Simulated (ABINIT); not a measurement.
# A GW run on VBiO4 (Clinobisvanite) in ABINIT, with inputs changed

What do changed inputs do to GW on VBiO4 (Clinobisvanite)?

Main program and level: ABINIT 10.8.3; LDA and many-body steps on it, plane waves.

### 1. The structure

Symmetry: C2/c, No. 15, monoclinic system. Conventional cell: a = 7.247 Å, b = 11.697 Å, c = 5.090 Å, α = 90.00°, β = 134.22°, γ = 90.00°. V has 4 O at 1.69 to 1.77 Å nearest. Bi has 8 O at 2.35 to 2.63 Å nearest. Nearest to O lie 1 V at 1.77 Å and 2 Bi at 2.35 to 2.37 Å. Nearest to O lie 1 V at 1.69 Å and 2 Bi at 2.52 to 2.63 Å. Farther neighbours and most contacts between anions are not listed.

Coordinates:

```cif
data_structure
_symmetry_space_group_name_H-M 'P 1'
_symmetry_Int_Tables_number 1
_cell_length_a 6.8802
_cell_length_b 6.8802
_cell_length_c 5.0898
_cell_angle_alpha 111.552
_cell_angle_beta 111.552
_cell_angle_gamma 116.438
_cell_volume 154.60
loop_
_atom_site_label
_atom_site_type_symbol
_atom_site_fract_x
_atom_site_fract_y
_atom_site_fract_z
_atom_site_occupancy
V1 V 0.87000 0.13000 0.75000 1
V2 V 0.13000 0.87000 0.25000 1
Bi3 Bi 0.36650 0.63350 0.75000 1
Bi4 Bi 0.63350 0.36650 0.25000 1
O5 O 0.93830 0.35470 0.63880 1
O6 O 0.64530 0.06170 0.86120 1
O7 O 0.06170 0.64530 0.36120 1
O8 O 0.35470 0.93830 0.13880 1
O9 O 0.81130 0.70990 0.87960 1
O10 O 0.29010 0.18870 0.62040 1
O11 O 0.18870 0.29010 0.12040 1
O12 O 0.70990 0.81130 0.37960 1
```

The cell and positions come from the Crystallography Open Database and are kept as given unless a step says otherwise. Spin-orbit coupling is left out unless a step names it.

### 2. Screening, 2×2×2 mesh, 112 bands, screening to 87.1 eV

This step: ABINIT 10.8.3; RPA screening on LDA, plane waves, norm-conserving pseudopotentials.

The RPA dielectric matrix is built and inverted for each q.

The input, run.abi:

```
acell 3*1.0 Angstrom
rprim 
  3.623583094700 -5.848600000000 -0.000000000000
  3.623583094700 5.848600000000 0.000000000000
  -3.550011012700 0.000000000000 3.647394391800
ntypat 3
znucl 23 83 8
natom 12
typat 1 1 2 2 3 3 3 3 3 3 3 3
xred 
  0.870000000000 0.130000000000 0.750000000000
  0.130000000000 0.870000000000 0.250000000000
  0.366500000000 0.633500000000 0.750000000000
  0.633500000000 0.366500000000 0.250000000000
  0.938300000000 0.354700000000 0.638800000000
  0.645300000000 0.061700000000 0.861200000000
  0.061700000000 0.645300000000 0.361200000000
  0.354700000000 0.938300000000 0.138800000000
  0.811300000000 0.709900000000 0.879600000000
  0.290100000000 0.188700000000 0.620400000000
  0.188700000000 0.290100000000 0.120400000000
  0.709900000000 0.811300000000 0.379600000000
pp_dirpath "pseudos"
pseudos "V.upf, Bi.upf, O.upf"
ecut 42
ngkpt 2 2 2
nshiftk 1
shiftk 0 0 0
kptopt 1
chksymbreak 0
istwfk *1
occopt 1
irdwfk 1
optdriver 3
nband 112
ecuteps 3.2
inclvkb 2
awtr 1
symchi 1
indata_prefix "in"
outdata_prefix "out"
tmpdata_prefix "tmp"
```

On the command line:

```sh
> OMP_NUM_THREADS=1 mpirun -n 16 abinit run.abi > log
```

Log:

```text
.Version 10.8.3 of ABINIT. v10.8.2 released Aug 2026.

 Symmetries : space group C2/c (# 15); Bravais mC (1-face-center monocl.)
[... echo of the input left out ...]
== DATASET  1 ==================================================================
-   mpi_nproc: 16, omp_nthreads: 1 (-1 if OMP is not activated)

--- !DatasetInfo
iteration_state: {dtset: 1, }
dimensions: {natom: 12, nkpt: 6, mband: 112, nsppol: 1, nspinor: 1, nspden: 1, mpw: 13580, }
cutoff_energies: {ecut:  42.0, pawecutdg:  -1.0, }
electrons: {nelect:   1.20000000E+02, charge:   0.00000000E+00, occopt:   1.00000000E+00, tsmear:   1.00000000E-02, }

 SCREENING: Calculation of the susceptibility and dielectric matrices

 Based on a program developped by R.W. Godby, V. Olevano, G. Onida, and L. Reining.
 Incorporated in ABINIT by V. Olevano, G.-M. Rignanese, and M. Torrent.
.Using double precision arithmetic ; gwpc =  8

[... cell and pseudopotentials left out ...]
--------------------------------------------------------------------------------

 ==== K-mesh for the wavefunctions ====
 Number of points in the irreducible wedge :     6
[... list of points left out ...]
 Together with  4 symmetry operations and time-reversal symmetry
 yields     8 points in the full Brillouin Zone.

 ==== Q-mesh for the screening function ====
 Number of points in the irreducible wedge :     6
[... list of points left out ...]
 Together with  4 symmetry operations and time-reversal symmetry
 yields     8 points in the full Brillouin Zone.

 setmesh: FFT mesh size selected  =    40x   40x   30
          total number of points  =        48000

 vcoul_init : cutoff-mode = AUXILIARY_FUNCTION
 q-points for optical limit:   1
     1)      0.000010    0.000020    0.000030

- screening: taking advantage of time-reversal symmetry
- Maximum band index for partially occupied states nbvw = 60
- Remaining bands to be divided among processors   nbcw = 52
- Number of bands treated by each node ~3

 Number of electrons calculated from density =  120.0000; Expected =  120.0000
 average of density, n =  0.115022
 r_s =    1.2756
 omega_plasma =   32.7150 [eV]

 calculating chi0 at frequencies [eV] :
  1    0.000000E+00    0.000000E+00
  2    0.000000E+00    3.271497E+01

--------------------------------------------------------------------------------
  q-point number  1        q = ( 0.000000, 0.000000, 0.000000) [r.l.u.]
--------------------------------------------------------------------------------
[... chi0 elements left out ...]
 For q-point:  0.000010 0.000020 0.000030
  dielectric constant =   7.6614
  dielectric constant without local fields =   8.7672

  Average fulfillment of the sum rule on Im[epsilon] for q-point    1 :     25.25  [%]
[... wings left out ...]
  q-point number  2        q = ( 0.500000, 0.000000, 0.000000) [r.l.u.]
--------------------------------------------------------------------------------
[... chi0 elements left out ...]
  Average fulfillment of the sum rule on Im[epsilon] for q-point    2 :     30.87  [%]

 [... 4 further q-points ...]
```

The job ended after 37 s (16 MPI ranks of Arm Neoverse V2, shared host; peak memory 9.5 GiB; 9.8 min of CPU time).

This step gave:

```
ε∞ with local fields, on this mesh, along the program's q direction : 7.661
the same without local fields                                       : 8.767
plasma frequency                                                    : 32.72 eV
plane waves in the screening matrix                                 : 293
```

Local fields lower ε∞ by 13 %. On a Γ-centred mesh this coarse the value itself is usually too large, while a short band sum pulls it down.

### 3. Base

The self-energy is evaluated for the states that the input lists, and the levels follow from it, in one-shot runs by the linearised quasiparticle equation.

This step: G0W0 on LDA, plane waves, norm-conserving pseudopotentials.

run.abi, as its differences from that of step 2:

```diff
@@ -33,8 +33,19 @@
 irdwfk 1
-optdriver 3
+optdriver 4
 nband 112
+gwcalctyp 0
+ecutsigx 42
+symsigma 1
+nkptgw 3
+kptgw 
+  0.5000000000 0.0000000000 0.0000000000
+  0.5000000000 0.0000000000 0.5000000000
+  0.0000000000 0.0000000000 0.0000000000
+bdgw 
+  59 62
+  59 62
+  59 62
 ecuteps 3.2
-inclvkb 2
-awtr 1
-symchi 1
+irdscr 1
+ppmodel 1
 indata_prefix "in"
```

Log:

```text
.Version 10.8.3 of ABINIT. v10.8.2 released Aug 2026.

 Symmetries : space group C2/c (# 15); Bravais mC (1-face-center monocl.)
[... echo of the input left out ...]
== DATASET  1 ==================================================================
-   mpi_nproc: 16, omp_nthreads: 1 (-1 if OMP is not activated)

--- !DatasetInfo
iteration_state: {dtset: 1, }
dimensions: {natom: 12, nkpt: 6, mband: 112, nsppol: 1, nspinor: 1, nspden: 1, mpw: 13580, }
cutoff_energies: {ecut:  42.0, pawecutdg:  -1.0, }
electrons: {nelect:   1.20000000E+02, charge:   0.00000000E+00, occopt:   1.00000000E+00, tsmear:   1.00000000E-02, }

 SIGMA: Calculation of the GW corrections

 Based on a program developped by R.W. Godby, V. Olevano, G. Onida, and L. Reining.
 Incorporated in ABINIT by V. Olevano, G.-M. Rignanese, and M. Torrent.
.Using double precision arithmetic ; gwpc =  8

[... cell and pseudopotentials left out ...]
--------------------------------------------------------------------------------

 ==== K-mesh for the wavefunctions ====
 Number of points in the irreducible wedge :     6
[... list of points left out ...]
 Together with  4 symmetry operations and time-reversal symmetry
 yields     8 points in the full Brillouin Zone.

 ==== Q-mesh for screening function ====
 Number of points in the irreducible wedge :     6
[... list of points left out ...]
 Together with  4 symmetry operations and time-reversal symmetry
 yields     8 points in the full Brillouin Zone.

 vcoul_init : cutoff-mode = AUXILIARY_FUNCTION
 q-points for optical limit:   1
     1)      0.000010    0.000020    0.000030
 setmesh: FFT mesh size selected  =    60x   60x   48
          total number of points  =       172800

 Number of electrons calculated from density =  120.0000; Expected =  120.0000
 average of density, n =  0.115022
 r_s =    1.2756
 omega_plasma =   32.7150 [eV]

 === KS Band Gaps ===
  >>>> For spin  1
   Minimum direct gap =   2.3810 [eV], located at k-point      :   0.5000  0.0000  0.0000
   Fundamental gap    =   2.3357 [eV], Top of valence bands at :   0.5000  0.0000  0.0000
                                       Bottom of conduction at :   0.5000  0.0000  0.5000
 SIGMA fundamental parameters:
 PLASMON POLE MODEL  1
 number of plane-waves for SigmaX                13521
 number of plane-waves for SigmaC and W            293
 number of plane-waves for wavefunctions         13521
 number of bands                                   112
 number of independent spin polarizations            1
 number of spinorial components                      1
 number of k-points in IBZ                           6
 number of q-points in IBZ                           6
 number of symmetry operations                       4
 number of k-points in BZ                            8
 number of q-points in BZ                            8
 number of frequencies for dSigma/dE                 9
 frequency step for dSigma/dE [eV]                0.25
 number of omega for Sigma on real axis              0
 max omega for Sigma on real axis  [eV]           0.00
 zcut for avoiding poles [eV]                     0.10

 EPSILON^-1 parameters (SCR file):
 dimension of the eps^-1 matrix on file            293
 dimension of the eps^-1 matrix used               293
 number of plane-waves for wavefunctions         13521
 number of bands                                   112
 number of q-points in IBZ                           6
 number of frequencies                               2
 number of real frequencies                          1
 number of imag frequencies                          1

 matrix elements of self-energy operator (all in [eV])

 Perturbative Calculation

--- !SelfEnergy_ee
iteration_state: {dtset: 1, }
kpoint     : [   0.500,    0.000,    0.000, ]
spin       : 1
KS_gap     :    2.381
QP_gap     :    3.797
Delta_QP_KS:    1.416
data: !SigmaeeData |
     Band     E0 <VxcDFT>   SigX SigC(E0)      Z dSigC/dE  Sig(E)    E-E0       E
       59   4.997 -19.928 -23.460   4.501   0.765  -0.307 -19.186   0.742   5.739
       60   5.372 -19.694 -22.710   4.112   0.774  -0.291 -18.845   0.849   6.222
       61   7.753 -20.670 -13.778  -3.956   0.772  -0.296 -18.405   2.265  10.019
       62   8.176 -21.040 -14.121  -3.950   0.766  -0.305 -18.765   2.275  10.451

--- !SelfEnergy_ee
iteration_state: {dtset: 1, }
kpoint     : [   0.500,    0.000,    0.500, ]
spin       : 1
KS_gap     :    2.462
QP_gap     :    3.878
Delta_QP_KS:    1.416
data: !SigmaeeData |
     Band     E0 <VxcDFT>   SigX SigC(E0)      Z dSigC/dE  Sig(E)    E-E0       E
       59   4.988 -19.874 -23.741   4.788   0.762  -0.313 -19.173   0.702   5.690
       60   5.246 -19.530 -22.308   3.896   0.778  -0.286 -18.661   0.869   6.115
[...]
--- !SelfEnergy_ee
iteration_state: {dtset: 1, }
kpoint     : [   0.000,    0.000,    0.000, ]
spin       : 1
KS_gap     :    2.965
QP_gap     :    4.558
Delta_QP_KS:    1.593
data: !SigmaeeData |
     Band     E0 <VxcDFT>   SigX SigC(E0)      Z dSigC/dE  Sig(E)    E-E0       E
[...]
60   5.001 -20.090 -24.024   4.869   0.764  -0.310 -19.376   0.714   5.715
       61   7.966 -20.895 -14.084  -3.822   0.772  -0.296 -18.588   2.307  10.273
       62   8.407 -21.597 -14.660  -3.921   0.766  -0.306 -19.287   2.310  10.716

== END DATASET(S) ==============================================================
================================================================================

 -outvars: echo values of variables after computation  --------
           etotal      0.0000000000E+00
            nband         112
             nkpt           6
          spgroup          15
 [... the other variables as echoed above ...]

 Calculation completed.
```

Run time: 7.6 s. Hardware: 16 MPI ranks; peak memory 4.3 GiB.

Numbers from this step:

```yaml
g0w0_gap_on_the_points_computed: 3.771 eV
starting_gap_on_the_mesh: 2.336 eV
k_of_the_valence_top: 0.5, 0, 0
k_of_the_conduction_bottom: 0.5, 0, 0.5
z_at_the_valence_top: 0.774
z_at_the_conduction_bottom: 0.771
least_direct_g0w0_gap_on_the_computed_points: 3.797 eV
```

The gap on the mesh goes from 2.34 eV to 3.77 eV, a correction of +1.44 eV.

### 4. Exchange cutoff

run.abi, as its differences from that of step 3:

```diff
@@ -36,3 +36,3 @@
 gwcalctyp 0
-ecutsigx 42
+ecutsigx 84
 symsigma 1
```

Log:

```text
.Version 10.8.3 of ABINIT. v10.8.2 released Aug 2026.

 Symmetries : space group C2/c (# 15); Bravais mC (1-face-center monocl.)
[... echo of the input left out ...]
== DATASET  1 ==================================================================
-   mpi_nproc: 16, omp_nthreads: 1 (-1 if OMP is not activated)

--- !DatasetInfo
iteration_state: {dtset: 1, }
dimensions: {natom: 12, nkpt: 6, mband: 112, nsppol: 1, nspinor: 1, nspden: 1, mpw: 13580, }
cutoff_energies: {ecut:  42.0, pawecutdg:  -1.0, }
electrons: {nelect:   1.20000000E+02, charge:   0.00000000E+00, occopt:   1.00000000E+00, tsmear:   1.00000000E-02, }

 SIGMA: Calculation of the GW corrections

 Based on a program developped by R.W. Godby, V. Olevano, G. Onida, and L. Reining.
 Incorporated in ABINIT by V. Olevano, G.-M. Rignanese, and M. Torrent.
.Using double precision arithmetic ; gwpc =  8

[... cell and pseudopotentials left out ...]
--------------------------------------------------------------------------------

 ==== K-mesh for the wavefunctions ====
 Number of points in the irreducible wedge :     6
[... list of points left out ...]
 Together with  4 symmetry operations and time-reversal symmetry
 yields     8 points in the full Brillouin Zone.

 ==== Q-mesh for screening function ====
 Number of points in the irreducible wedge :     6
[... list of points left out ...]
 Together with  4 symmetry operations and time-reversal symmetry
 yields     8 points in the full Brillouin Zone.

 vcoul_init : cutoff-mode = AUXILIARY_FUNCTION
 q-points for optical limit:   1
     1)      0.000010    0.000020    0.000030
 setmesh: FFT mesh size selected  =    64x   64x   50
          total number of points  =       204800

 Number of electrons calculated from density =  120.0000; Expected =  120.0000
[...]
number of plane-waves for wavefunctions         13521
 number of bands                                   112
 number of q-points in IBZ                           6
 number of frequencies                               2
 number of real frequencies                          1
 number of imag frequencies                          1

 matrix elements of self-energy operator (all in [eV])

 Perturbative Calculation

--- !SelfEnergy_ee
iteration_state: {dtset: 1, }
kpoint     : [   0.500,    0.000,    0.000, ]
spin       : 1
KS_gap     :    2.381
QP_gap     :    3.795
Delta_QP_KS:    1.414
data: !SigmaeeData |
     Band     E0 <VxcDFT>   SigX SigC(E0)      Z dSigC/dE  Sig(E)    E-E0       E
       59   4.997 -19.928 -23.462   4.501   0.765  -0.307 -19.188   0.740   5.737
       60   5.372 -19.694 -22.712   4.112   0.774  -0.291 -18.846   0.848   6.220
       61   7.753 -20.670 -13.782  -3.956   0.772  -0.296 -18.408   2.262  10.015
[...]
--- !SelfEnergy_ee
iteration_state: {dtset: 1, }
kpoint     : [   0.500,    0.000,    0.500, ]
spin       : 1
KS_gap     :    2.462
QP_gap     :    3.876
Delta_QP_KS:    1.414
data: !SigmaeeData |
     Band     E0 <VxcDFT>   SigX SigC(E0)      Z dSigC/dE  Sig(E)    E-E0       E
[...]
--- !SelfEnergy_ee
iteration_state: {dtset: 1, }
kpoint     : [   0.000,    0.000,    0.000, ]
spin       : 1
KS_gap     :    2.965
QP_gap     :    4.556
Delta_QP_KS:    1.591
data: !SigmaeeData |
     Band     E0 <VxcDFT>   SigX SigC(E0)      Z dSigC/dE  Sig(E)    E-E0       E
[...]
61   7.966 -20.895 -14.089  -3.822   0.772  -0.296 -18.592   2.303  10.269
       62   8.407 -21.597 -14.665  -3.921   0.766  -0.306 -19.291   2.306  10.712

== END DATASET(S) ==============================================================
================================================================================

 -outvars: echo values of variables after computation  --------
           etotal      0.0000000000E+00
            nband         112
             nkpt           6
          spgroup          15
 [... the other variables as echoed above ...]

 Calculation completed.
```

Elapsed: 8.5 s, on 16 MPI ranks; peak memory 4.7 GiB; 2.2 min of CPU time.

This step gave:

```
G0W0 gap on the points computed              : 3.769 eV
starting gap on the mesh                     : 2.336 eV
k of the valence top                         : 0.5, 0, 0
k of the conduction bottom                   : 0.5, 0, 0.5
Z at the valence top                         : 0.774
Z at the conduction bottom                   : 0.771
least direct G0W0 gap on the computed points : 3.795 eV
```

[end of part 1 of 3]

[Paths, hosts, dates, memory and timing lines, banners, echoed tables and standing remarks are left out of the program output.]

[Logs are printed without paths, hosts, clocks, repeated set-up lines and the standing remarks that a program may print on its own settings, such as how far it seeks lower states.]

[Runs of the session that timed out or met a known fault of the program may be left out.]

[Hosts, paths, dates, database ids (printed as entryN), source tags and the programs' standing remarks are cut or masked in the printed files.]

[G0W0 gaps are taken among the corrected bands and points alone; a level outside them can change the order at an edge.]

[Where the unnamed code stands beside ABINIT at settings called matched, ABINIT's density can come from a denser mesh and the files from another edition; pairs whose starting gaps differed by over 0.03 eV were left out, so agreement reads better than it is.]
